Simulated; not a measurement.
An input for the program (AlH3 (R-3c)):

```yaml
crystal:
  lattice:
    - [2.22465, 1.2844022764, 3.9345666667]
    - [-2.22465, 1.2844022764, 3.9345666667]
    - [0.0, -2.5688045527, 3.9345666667]
  atoms:
    - { symbol: Al, position: [0.0, 0.0, 0.0] }
    - { symbol: Al, position: [0.5, 0.5, 0.5] }
    - { symbol: H, position: [0.878, 0.622, 0.25] }
    - { symbol: H, position: [0.25, 0.878, 0.622] }
    - { symbol: H, position: [0.622, 0.25, 0.878] }
    - { symbol: H, position: [0.122, 0.378, 0.75] }
    - { symbol: H, position: [0.75, 0.122, 0.378] }
    - { symbol: H, position: [0.378, 0.75, 0.122] }
kpoints:
  mp_grid: { grid: [4, 4, 4] }
  band_path:
    path:
      - [0.0, 0.0, 0.0]
      - [0.5, 0.5, 0.5]
      - [0.7622910261, 0.2377089739, 0.5]
      - [0.5, -0.2377089739, 0.2377089739]
      - [0.5, 0.0, 0.0]
      - [0.3688544869, -0.3688544869, 0.0]
      - [0.6311455131, 0.0, 0.3688544869]
      - [0.5, 0.0, 0.5]
      - [0.5655727565, 0.0, 0.4344272435]
    npoints: 1
hamiltonian:
  xc: hse06
scf:
  occupations: { method: fixed }
  n_extra_bands: 6
output:
  forces: true
  stress: true
  eigenvalues: true
```

```sh
dft run input.yaml --threads 3 --pin off --max-ram 64512MiB --backend cuda --events-out ev --progress --plain --runs-dir out --devices 1 --max-vram 24GiB  # rebuilt from the run's record
```

Q: How long will it take on 1 × NVIDIA H100 80GB HBM3 (shared by 3 runs) with 3 threads of AMD EPYC 7R13 (Zen 3), shared host, and how much memory?

It took 24 s; on shared hardware allow 12 s to 48 s. Peak host memory was 1.3 GiB. The sizes that set the cost: 1309 plane waves a state, 13 irreducible k points and 10 SCF cycles.

Exact exchange couples every pair of k points and filled bands, so it costs far more than a semilocal run.

[Paths, hosts, dates, memory and timing lines, banners, echoed tables and standing remarks are left out of the program output.]

[Logs are printed without paths, hosts, clocks, repeated set-up lines and the standing remarks that a program may print on its own settings, such as how far it seeks lower states.]

[Runs of the session that timed out or met a known fault of the program may be left out.]

[Cells called generated may have been cut or substituted from an entry of the Crystallography Open Database or the Materials Project.]

[Hosts, paths, dates, database ids (printed as entryN), source tags and the programs' standing remarks are cut or masked in the printed files.]
